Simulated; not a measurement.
# SiC (F-43m): H_C, q = −1

Wanted: the geometry of H_C at charge −1 in SiC (F-43m), and the states that it brings. We take a cell of 54 host atoms with 1 C taken out and 1 H put in.

Calculated with an electronic-structure code; plane-wave PAW DFT, r2SCAN; relaxation and single points of a defect supercell at fixed charge in a uniform background.

### Step 1. Starting point

The cell holds 54 atoms: 27 Si, 26 C and 1 H. Cell: a = 9.242 Å, b = 9.242 Å, c = 9.242 Å, α = 60.0°, β = 60.0°, γ = 60.0°. It derives from SiC (space group F-43m). Nearest the centre at fractional (0.417, 0.417, 0.417): H28 at 0.00 Å, Si29 at 1.89 Å, Si33 at 1.89 Å, Si45 at 1.89 Å, Si27 at 1.89 Å, C46 at 3.08 Å, C34 at 3.08 Å, C16 at 3.08 Å. The cell carries charge −1.

The host's dielectric constants go in as inputs: 7.06 for the electrons alone, 10.43 with the ions, computed on the host (DFPT, PBEsol, on the r2SCAN cell), and a cell off the functional's own equilibrium shifts the ionic part.

The cell's shortest repeat is 9.2 Å.

### Step 2. Geometry, r2SCAN

Random displacements of about 0.05 Å break the site symmetry at the start, so that the relaxation can reach a distorted minimum if there is one. Forces are taken on a 2×2×2 shifted mesh. The cell holds 1 electron more than the neutral one, with a uniform background that keeps it neutral on the whole.

Input file qm1.relax/input.yaml:

```yaml
crystal:
  lattice:
    - [0.0, 6.53488873, 6.53488873]
    - [6.53488873, 0.0, 6.53488873]
    - [6.53488873, 6.53488873, 0.0]
  atoms:
    - { symbol: Si, position: [0.0, 0.0, 0.0] }
    - { symbol: C, position: [0.08333333, 0.08333333, 0.08333333] }
    - { symbol: Si, position: [0.0, 0.0, 0.33333333] }
    - { symbol: C, position: [0.08333333, 0.08333333, 0.41666667] }
    - { symbol: Si, position: [0.0, 0.0, 0.66666667] }
    - { symbol: C, position: [0.08333333, 0.08333333, 0.75] }
    - { symbol: Si, position: [0.0, 0.33333333, 0.0] }
    - { symbol: C, position: [0.08333333, 0.41666667, 0.08333333] }
    - { symbol: Si, position: [0.0, 0.33333333, 0.33333333] }
    - { symbol: C, position: [0.08333333, 0.41666667, 0.41666667] }
    - { symbol: Si, position: [0.0, 0.33333333, 0.66666667] }
    - { symbol: C, position: [0.08333333, 0.41666667, 0.75] }
    - { symbol: Si, position: [0.0, 0.66666667, 0.0] }
    - { symbol: C, position: [0.08333333, 0.75, 0.08333333] }
    - { symbol: Si, position: [0.0, 0.66666667, 0.33333333] }
    - { symbol: C, position: [0.08333333, 0.75, 0.41666667] }
    - { symbol: Si, position: [0.0, 0.66666667, 0.66666667] }
    - { symbol: C, position: [0.08333333, 0.75, 0.75] }
    - { symbol: Si, position: [0.33333333, 0.0, 0.0] }
    - { symbol: C, position: [0.41666667, 0.08333333, 0.08333333] }
    - { symbol: Si, position: [0.33333333, 0.0, 0.33333333] }
    - { symbol: C, position: [0.41666667, 0.08333333, 0.41666667] }
    - { symbol: Si, position: [0.33333333, 0.0, 0.66666667] }
    - { symbol: C, position: [0.41666667, 0.08333333, 0.75] }
    - { symbol: Si, position: [0.33333333, 0.33333333, 0.0] }
    - { symbol: C, position: [0.41666667, 0.41666667, 0.08333333] }
    - { symbol: Si, position: [0.33333333, 0.33333333, 0.33333333] }
    - { symbol: H, position: [0.41666667, 0.41666667, 0.41666667] }
    - { symbol: Si, position: [0.33333333, 0.33333333, 0.66666667] }
    - { symbol: C, position: [0.41666667, 0.41666667, 0.75] }
    - { symbol: Si, position: [0.33333333, 0.66666667, 0.0] }
    - { symbol: C, position: [0.41666667, 0.75, 0.08333333] }
    - { symbol: Si, position: [0.33333333, 0.66666667, 0.33333333] }
    - { symbol: C, position: [0.41666667, 0.75, 0.41666667] }
    - { symbol: Si, position: [0.33333333, 0.66666667, 0.66666667] }
    - { symbol: C, position: [0.41666667, 0.75, 0.75] }
    - { symbol: Si, position: [0.66666667, 0.0, 0.0] }
    - { symbol: C, position: [0.75, 0.08333333, 0.08333333] }
    - { symbol: Si, position: [0.66666667, 0.0, 0.33333333] }
    - { symbol: C, position: [0.75, 0.08333333, 0.41666667] }
    - { symbol: Si, position: [0.66666667, 0.0, 0.66666667] }
    - { symbol: C, position: [0.75, 0.08333333, 0.75] }
    - { symbol: Si, position: [0.66666667, 0.33333333, 0.0] }
    - { symbol: C, position: [0.75, 0.41666667, 0.08333333] }
    - { symbol: Si, position: [0.66666667, 0.33333333, 0.33333333] }
    - { symbol: C, position: [0.75, 0.41666667, 0.41666667] }
    - { symbol: Si, position: [0.66666667, 0.33333333, 0.66666667] }
    - { symbol: C, position: [0.75, 0.41666667, 0.75] }
    - { symbol: Si, position: [0.66666667, 0.66666667, 0.0] }
    - { symbol: C, position: [0.75, 0.75, 0.08333333] }
    - { symbol: Si, position: [0.66666667, 0.66666667, 0.33333333] }
    - { symbol: C, position: [0.75, 0.75, 0.41666667] }
    - { symbol: Si, position: [0.66666667, 0.66666667, 0.66666667] }
    - { symbol: C, position: [0.75, 0.75, 0.75] }
  host:
    repeats: [3, 3, 3]
    atoms:
      - { symbol: Si, position: [0.0, 0.0, 0.0] }
      - { symbol: C, position: [0.25, 0.25, 0.25] }
total_charge: -1
basis:
  ecutwfc: 500
  xc_grid: 2
hamiltonian:
  xc: r2scan
  pseudopotentials: { kind: paw, paw: { folder: soft_1 } }
kpoints:
  mp_grid: { grid: [2, 2, 2], shift: [0.5, 0.5, 0.5] }
scf:
  occupations: { method: fixed }
  max_iter: 100
output:
  forces: true
  charged_corrections:
    epsilon: 7.06
    static_epsilon: 10.43
    defect_position: [0.416667, 0.416667, 0.416667]
relax:
  f_tol: 0.02
  max_steps: 80
  random_displacement: { amplitude: 0.05, seed: 8309 }
checkpoint:
  write: "../qm1.relax.run"
  compress: false
  write_wavefunctions: true
  write_every: 100000
```

Command:

```console
$ dft run input.yaml --threads 4 --pin off --max-ram 7536MiB --backend cpu --events-out ev --progress --plain --runs-dir out
```

Numbers of over 12 decimals in the logs are rounded to 6 here.

Output:

```text
[... repeated set-up lines and file paths are left out, and long positions are rounded to six places ...]
Engine: dft, x86_64-unknown-linux-gnu
Pseudopotentials: kind: paw
Pseudopotential: Si, paw, valence charge 4, recommended cutoff 500 eV (meta_gga), soft_1/Si.paw
Pseudopotential: C, paw, valence charge 4, recommended cutoff 500 eV (meta_gga), soft_1/C.paw
Pseudopotential: H, paw, valence charge 1, recommended cutoff 500 eV (meta_gga), soft_1/H.paw
Functional definition: r2SCAN
  parameter k0 = 0.174
  parameter k1 = 0.065
  parameter a1 = 4.9479
  exchange = r2scan_x(k0 = k0, k1 = k1, a1 = a1)
  correlation = r2scan_c
Crystal: 54 atoms, lattice volume = 558.142 Å³
Basis set: ecut = 500 eV, 14163 PW (Γ), exchange–correlation on 144×144×144 points (8 copies of the dense FFT grid, shifted against one another)
Bands: 161, of which v1, the nominal top of the filled ones, is band 107 counted from 1 (106 counted from 0)
Symmetry: 1 space group operations
k-points: 4 of 8 (time reversal used)
Non-local potential: Si, projectors of the file, l = 0: 2, l = 1: 2, l = 2: 1
Non-local potential: C, projectors of the file, l = 0: 2, l = 1: 2, l = 2: 1
Non-local potential: H, projectors of the file, l = 0: 2, l = 1: 1
PAW form: soft (Blöchl's): semilocal exchange-correlation on the pseudo side does not see the compensation charge
PAW frozen core: Si, regenerated for the run's functional (the file was generated under x = pbe(κ = 0.804, μ = 0.219515), c = pbe(β = 0.066725))
PAW frozen core: C, regenerated for the run's functional (the file was generated under x = pbe(κ = 0.804, μ = 0.219515), c = pbe(β = 0.066725))
PAW one-centre angular grid: Si, 302 points (default); XC on 160 Gauss nodes
PAW one-centre angular grid: C, 302 points (default); XC on 219 of its mesh's 2255 points in the sphere
PAW one-centre angular grid: H, 302 points (default); XC on 160 Gauss nodes
Initial density: superposition of atomic densities (chi_scale 0.1, normalization cell, long waves kept (reshape's long-wave potential 0.08 eV rms))
Initial wavefunctions: pseudopotential atomic-orbital guess
Functional: x = r2scan, c = r2scan; τ floored in thin density (d = 2e-4 eV/Å³)
SCF iter   1: F=—  HF=-23837.739732 eV  |F-HF|=—  |Δ(HF+E_count)|=         —  Δρ=1.28e-1  dr2=1.13e2  dr2_τ=1.33e1  ethr=3.10e-3  ⟨swp⟩=5.0  Hψ=2251  notcnv=0  defer=206
preconditioner: auto → Resta (q_TF=auto, 2.325 Å⁻¹)  ε∞=3.9  [insulator: Δε(μ)=0.013 eV  Ē_g=13.450 eV  n_scr=112 (ndim 8)  ℏωp=23.0 eV  f_vac=0.000  ε∞_Penn≈3.9]
SCF iter   2: F=—  HF=-23810.171290 eV  |F-HF|=—  |Δ(HF+E_count)|=    2.76e1  Δρ=4.73e-2  dr2=1.15e1  dr2_τ=1.30e0  ethr=3.10e-3  ⟨swp⟩=3.5  Hψ=1417  notcnv=0  defer=206
SCF iter   3: F=—  HF=-23810.858546 eV  |F-HF|=—  |Δ(HF+E_count)|=   6.87e-1  Δρ=1.88e-2  dr2=1.71e0  dr2_τ=4.58e-2  ethr=3.10e-3  ⟨swp⟩=3.2  Hψ=1011  notcnv=0  defer=206
SCF iter   4: F=—  HF=-23811.207101 eV  |F-HF|=—  |Δ(HF+E_count)|=   3.49e-1  Δρ=7.76e-3  dr2=1.74e0  dr2_τ=1.72e-2  ethr=8.01e-4  ⟨swp⟩=3.0  Hψ=721  notcnv=0  defer=206
SCF iter   5: F=—  HF=-23811.040786 eV  |F-HF|=—  |Δ(HF+E_count)|=   1.66e-1  Δρ=1.47e-3  dr2=1.53e-2  dr2_τ=6.38e-4  ethr=8.01e-4  ⟨swp⟩=3.0  Hψ=699  notcnv=0  defer=208
SCF iter   6: F=—  HF=-23811.041975 eV  |F-HF|=—  |Δ(HF+E_count)|=   1.19e-3  Δρ=7.32e-4  dr2=5.95e-3  dr2_τ=1.62e-4  ethr=7.16e-6  ⟨swp⟩=3.0  Hψ=793  notcnv=0  defer=208
SCF iter   7: F=—  HF=-23811.042206 eV  |F-HF|=—  |Δ(HF+E_count)|=   2.31e-4  Δρ=6.07e-4  dr2=5.16e-3  dr2_τ=8.98e-5  ethr=2.78e-6  ⟨swp⟩=2.2  Hψ=739  notcnv=0  defer=208
SCF iter   8: F=—  HF=-23811.041867 eV  |F-HF|=—  |Δ(HF+E_count)|=   3.39e-4  Δρ=1.21e-4  dr2=8.30e-5  dr2_τ=4.91e-6  ethr=2.41e-6  ⟨swp⟩=1.8  Hψ=506  notcnv=0  defer=208
SCF iter   9: F=-23811.041905 eV  HF=-23811.041903 eV  |F-HF|=2.10e-6  |Δ(HF+E_count)|=   3.56e-5  Δρ=3.72e-5  dr2=6.34e-6  dr2_τ=2.63e-7  ethr=4.67e-9  ⟨swp⟩=3.5  Hψ=2354  notcnv=0
SCF 1 converged in 9 iterations: F = -23811.041905 eV  dr2 = 6.34e-6
  greatest PAW one-centre occupation: 0.667 electrons in one spin orbital (limit 2), on the C atom at site 21 (counted from 0), in its partial waves of l = 0
relax step   1: F+E_penalty+E_count = -23811.04190466 eV  Δ(F+E_penalty+E_count) = +0.000e0 eV  max|allowed force component| = 2.092e0 eV/Å  Δτ_max = 0.0000 Å  (9 SCF iters, dr2 threshold 1.00e-5 eV, accepted)
[... the SCF cycles and remarks between the steps are left out from here to the last step ...]
relax step   2: F+E_penalty+E_count = -23812.27763654 eV  Δ(F+E_penalty+E_count) = -1.236e0 eV  max|allowed force component| = 1.162e0 eV/Å  Δτ_max = 0.0553 Å  (6 SCF iters, dr2 threshold 1.00e-4 eV, accepted)
relax step   3: F+E_penalty+E_count = -23812.84056464 eV  Δ(F+E_penalty+E_count) = -5.629e-1 eV  max|allowed force component| = 8.240e-1 eV/Å  Δτ_max = 0.1354 Å  (6 SCF iters, dr2 threshold 8.44e-5 eV, accepted)
relax step   4: F+E_penalty+E_count = -23813.15025549 eV  Δ(F+E_penalty+E_count) = -3.097e-1 eV  max|allowed force component| = 8.394e-1 eV/Å  Δτ_max = 0.1952 Å  (5 SCF iters, dr2 threshold 1.00e-4 eV, accepted)
relax step   5: F+E_penalty+E_count = -23813.35372369 eV  Δ(F+E_penalty+E_count) = -2.035e-1 eV  max|allowed force component| = 1.385e0 eV/Å  Δτ_max = 0.1952 Å  (5 SCF iters, dr2 threshold 1.00e-4 eV, accepted)
relax step   6: F+E_penalty+E_count = -23813.52409546 eV  Δ(F+E_penalty+E_count) = -1.704e-1 eV  max|allowed force component| = 6.987e-1 eV/Å  Δτ_max = 0.1061 Å  (4 SCF iters, dr2 threshold 1.00e-4 eV, accepted)
relax step   7: F+E_penalty+E_count = -23813.65513126 eV  Δ(F+E_penalty+E_count) = -1.310e-1 eV  max|allowed force component| = 3.963e-1 eV/Å  Δτ_max = 0.1977 Å  (5 SCF iters, dr2 threshold 1.00e-4 eV, accepted)
relax step   8: F+E_penalty+E_count = -23813.72310153 eV  Δ(F+E_penalty+E_count) = -6.797e-2 eV  max|allowed force component| = 5.307e-1 eV/Å  Δτ_max = 0.1359 Å  (4 SCF iters, dr2 threshold 4.00e-5 eV, accepted)
relax step   9: F+E_penalty+E_count = -23813.79112681 eV  Δ(F+E_penalty+E_count) = -6.803e-2 eV  max|allowed force component| = 4.490e-1 eV/Å  Δτ_max = 0.1950 Å  (5 SCF iters, dr2 threshold 9.06e-5 eV, accepted)
relax step  10: F+E_penalty+E_count = -23813.83321635 eV  Δ(F+E_penalty+E_count) = -4.209e-2 eV  max|allowed force component| = 3.189e-1 eV/Å  Δτ_max = 0.0486 Å  (4 SCF iters, dr2 threshold 1.00e-4 eV, accepted)
relax step  11: F+E_penalty+E_count = -23813.85665832 eV  Δ(F+E_penalty+E_count) = -2.344e-2 eV  max|allowed force component| = 2.414e-1 eV/Å  Δτ_max = 0.1123 Å  (5 SCF iters, dr2 threshold 5.13e-5 eV, accepted)
relax step  12: F+E_penalty+E_count = -23813.86722120 eV  Δ(F+E_penalty+E_count) = -1.056e-2 eV  max|allowed force component| = 1.027e-1 eV/Å  Δτ_max = 0.0203 Å  (4 SCF iters, dr2 threshold 2.94e-5 eV, accepted)
relax step  13: F+E_penalty+E_count = -23813.86329357 eV  Δ(F+E_penalty+E_count) = +3.928e-3 eV  max|allowed force component| = 1.601e-1 eV/Å  Δτ_max = 0.0270 Å  (5 SCF iters, dr2 threshold 1.91e-6 eV, rejected (line search))
relax step  14: F+E_penalty+E_count = -23813.86923068 eV  Δ(F+E_penalty+E_count) = -2.009e-3 eV  max|allowed force component| = 2.972e-2 eV/Å  Δτ_max = 0.0131 Å  (6 SCF iters, accepted)
relax step  15: F+E_penalty+E_count = -23813.86963887 eV  Δ(F+E_penalty+E_count) = -4.082e-4 eV  max|allowed force component| = 2.011e-2 eV/Å  Δτ_max = 0.0105 Å  (5 SCF iters, accepted)
SCF iter   1: F=—  HF=-23813.870079 eV  |F-HF|=—  |Δ(HF+E_count)|=         —  Δρ=3.04e-4  dr2=5.38e-4  dr2_τ=2.46e-4  ethr=1.64e-6  ⟨swp⟩=5.0  Hψ=1295  notcnv=0  defer=208
SCF iter   2: F=—  HF=-23813.870049 eV  |F-HF|=—  |Δ(HF+E_count)|=   3.08e-5  Δρ=1.64e-4  dr2=1.25e-4  dr2_τ=1.61e-6  ethr=2.51e-7  ⟨swp⟩=3.0  Hψ=1000  notcnv=0  defer=208
SCF iter   3: F=—  HF=-23813.870043 eV  |F-HF|=—  |Δ(HF+E_count)|=   5.55e-6  Δρ=3.44e-5  dr2=6.44e-6  dr2_τ=6.53e-7  ethr=5.86e-8  ⟨swp⟩=2.0  Hψ=777  notcnv=0  defer=191
SCF iter   4: F=—  HF=-23813.869825 eV  |F-HF|=—  |Δ(HF+E_count)|=   2.18e-4  Δρ=7.68e-6  dr2=2.72e-7  dr2_τ=6.20e-9  ethr=3.01e-9  ⟨swp⟩=2.0  Hψ=781  notcnv=0  defer=191
SCF iter   5: F=-23813.869825 eV  HF=-23813.869825 eV  |F-HF|=4.85e-9  |Δ(HF+E_count)|=   1.83e-7  Δρ=1.82e-6  dr2=1.90e-8  dr2_τ=2.34e-9  ethr=4.67e-11  ⟨swp⟩=5.0  Hψ=2252  notcnv=0
SCF 16 converged in 5 iterations: F = -23813.869825 eV  dr2 = 1.90e-8
relax step  16: F+E_penalty+E_count = -23813.86982545 eV  Δ(F+E_penalty+E_count) = -1.866e-4 eV  max|allowed force component| = 9.796e-3 eV/Å  Δτ_max = 0.0050 Å  (5 SCF iters, accepted)
NSCF: frozen V_eff on 4 k-points
the band table was solved once a step of the walk had ended and its energy, with any forces and stress, was formed, with the checks that follow a solve (3719 applications of the Hamiltonian). They found nothing against the state; [...]
iter 1 solved again at ethr=8.89e-12 eV; its pass at ethr=3.10e-3 eV (dr2=1.90e-8 eV) is discarded
SCF iter   1: F=—  HF=-23813.869825 eV  |F-HF|=—  |Δ(HF+E_count)|=         —  Δρ=1.82e-6  dr2=1.90e-8  dr2_τ=2.34e-9  ethr=8.89e-12  ⟨swp⟩=1.0  Hψ=1800  notcnv=0
SCF iter   2: F=-23813.869825 eV  HF=-23813.869825 eV  |F-HF|=1.98e-9  |Δ(HF+E_count)|=  6.11e-10  Δρ=8.20e-7  dr2=2.89e-9  dr2_τ=1.98e-10  ethr=8.89e-12  ⟨swp⟩=4.0  Hψ=1503  notcnv=0
SCF 17 converged in 2 iterations: F = -23813.869825 eV  dr2 = 2.89e-9
NSCF: frozen V_eff on 4 k-points
the band table was solved once a step of the walk had ended and its energy, with any forces and stress, was formed, with the checks that follow a solve (2422 applications of the Hamiltonian). They found nothing against the state; [...]
SCF converged after 2 iterations
Free energy (F): -23813.869825 eV
Harris-Foulkes:  -23813.869825 eV  (|F-HF|=1.98e-9)
Internal energy: -23813.869825 eV  (E = F + TS)
E sigma→0 (E₀):  -23813.869825 eV
Fermi energy:    11.328191 eV
--- Per-component energies (eV) ---
  E_band       = 669.263195
  E_kinetic    = 3549.228112
  E_local      = -2556.438619  (includes V_loc(G=0)·N_el)
  E_nonlocal   = 1170.066961
  E_hartree    = 874.171542
  E_xc         = -2709.289094
  E_vxc        = -3141.590952  (∫ρ·V_xc dr)
  E_paw        = -16637.281153  (= ΣΔE_a)
  E_vpaw       = -246.578157  (= ΣTr[D̂ρ^β])
  E_aug_tail   = 0.000312  (compensation charges beyond the density's cutoff)
  E_vtau       = 146.232489  (kinetic-family band-sum trace: ∫τ·v_τ [+ j·A + Jᵃ·Aᵃ] dr)
  E_ewald      = -7501.620071
  E_core_change = -2.707815  (= ΣΔE_core)
  E_smearing   = -0.000000  (= −TS)
  E_closure    = -0.000000  (closes the sum)
  E_deformation_potential = -17.914490  (in the stress; not in F)
  Σ components = -23813.869825   (vs F -23813.869825, Δ=0.00e0)
--- Forces (eV/Å), atoms counted from 1 ---
  atom   1  Si     0.00129950    -0.00237298    -0.00056210
  atom   2  C      0.00093868     0.00016463     0.00053673
  [... 9 atoms left out ...]
  atom  12  C     -0.00144227    -0.00425248     0.00347530
  [... 3 atoms left out ...]
  atom  16  C     -0.00680042     0.00504349     0.00393453
  [... 10 atoms left out ...]
  atom  27  Si    -0.00098132    -0.00847178    -0.00860376
  atom  28  H      0.00070230     0.00509745     0.00243417
  atom  29  Si     0.00588133    -0.00714716    -0.00532050
  atom  30  C     -0.00976248    -0.00691280    -0.00441325
  [... 2 atoms left out ...]
  atom  33  Si     0.00427937     0.00795905     0.00671090
  atom  34  C     -0.00241934    -0.00085091    -0.00467873
  [... 10 atoms left out ...]
  atom  45  Si    -0.00327209     0.00703878     0.00427623
  atom  46  C     -0.00217412     0.00115874    -0.00212006
  [... 8 atoms left out ...]
  max |Σ_I F_I| component: 1.82e-3 eV/Å
--- Charged-cell corrections in eV (Makov–Payne, q = -1.000 e, ε = 10.430) ---
  F (periodic)     = -23813.869825  (uncorrected; the corrections below are reported, never added to it)
  E_corr1          = +0.242156  (monopole, q²α_M/2εL)
  F Makov-Payne    = -23813.627669  (F + E_corr1; no measured alignment; for a localised charge, not one spread in a band: unchecked)
  no potential alignment in this run, which stands beside a crystal: run the host's input off dft write-host-input, and read the two finished runs by dft place-levels (neither reads a slab, a wire or a sheet, whose cell leaves a vacuum)
--- Band table (eV) ---
  k-point 0: bands = ["-6.7900", "-5.6978", "-5.0426", "-5.0288", [... 153 left out ...] "17.7761", "17.8856", "18.0354", "18.2267"]
  k-point 1: bands = ["-6.4243", "-6.0646", "-5.6885", "-5.3686", [... 153 left out ...] "17.7730", "17.8349", "17.9530", "17.9865"]
  [... further k-points left out ...]
--- Relaxed structure (16 steps of the walk, 15 accepted, 0 SCFs on fresh bases) ---
  F+E_penalty+E_count = -23813.86982545 eV   max|allowed force component| = 9.796e-3 eV/Å
  atoms:
    - { symbol: Si, position: [-0.000224, 0.001451, -0.000448] }
    - { symbol: C, position: [0.084982, 0.083636, 0.081783] }
    [... 9 atoms left out ...]
    - { symbol: C, position: [0.080830, 0.422184, 0.748504] }
    [... 3 atoms left out ...]
    - { symbol: C, position: [0.080338, 0.750527, 0.420439] }
    [... 10 atoms left out ...]
    - { symbol: Si, position: [0.329342, 0.332442, 0.329714] }
    - { symbol: H, position: [0.490411, 0.344060, 0.341628] }
    - { symbol: Si, position: [0.331898, 0.357816, 0.646515] }
    - { symbol: C, position: [0.415586, 0.421828, 0.748989] }
    [... 2 atoms left out ...]
    - { symbol: Si, position: [0.331025, 0.648294, 0.355933] }
    - { symbol: C, position: [0.415419, 0.750721, 0.419743] }
    [... 10 atoms left out ...]
    - { symbol: Si, position: [0.674971, 0.332088, 0.330695] }
    - { symbol: C, position: [0.753783, 0.417919, 0.415948] }
    [... 8 atoms left out ...]
```

It took 3.7 min on 4 threads of Intel Xeon Platinum 8259CL at 2.50GHz (Skylake/Cascade Lake), shared host; peak memory 2.8 GiB.

Relaxation path:

```csv
step,energy less that of the first step (eV),largest force component (eV/Å)
1,0.0000,2.0925
2,-1.2357,1.1621
3,-1.7987,0.8240
4,-2.1084,0.8394
5,-2.3118,1.3846
6,-2.4822,0.6987
7,-2.6132,0.3963
8,-2.6812,0.5307
9,-2.7492,0.4490
10,-2.7913,0.3189
11,-2.8148,0.2414
12,-2.8253,0.1027
13,-2.8214,0.1601
14,-2.8273,0.0297
15,-2.8277,0.0201
16,-2.8279,0.0098
```

Relaxation step 13 was tried and not accepted.

The atoms that moved most (Å, from the sites as typed, ahead of the random displacement, the mean shift of all atoms taken out):

```csv
atom,dx,dy,dz,length
H28,-0.956,-0.003,0.000,0.956
Si33,0.037,0.138,-0.142,0.202
Si29,0.037,-0.136,0.143,0.201
C32,0.017,0.061,-0.061,0.088
C24,0.017,-0.061,0.061,0.088
Si27,-0.020,-0.044,-0.039,0.062
Si45,-0.016,0.043,0.039,0.060
C54,0.057,-0.007,-0.008,0.058
```

The largest force component ends at 0.0098 eV/Å, within the tolerance of 0.02 eV/Å. The energy fell by 2.83 eV, counted from the randomly displaced start.

Neighbours of H28 at the end:

```csv
atom,distance (Å)
Si27,1.605
Si45,1.607
Si33,2.475
Si29,2.479
C44,2.533
C22,2.533
C26,2.534
C40,2.537
```

(Continued in part 2 of 2.)

[Logs are printed without paths, hosts, clocks, repeated set-up lines and the standing remarks that a program may print on its own settings, such as how far it seeks lower states.]

[Hosts, paths, dates, database ids (printed as entryN), source tags and the programs' standing remarks are cut or masked in the printed files.]

[A defect's name tells the site on which it was built; relaxed atoms can leave that site.]

[For some hosts the program warned that the k-mesh of the response run may be too coarse for force constants and the static dielectric constant; such warnings are not shown here.]
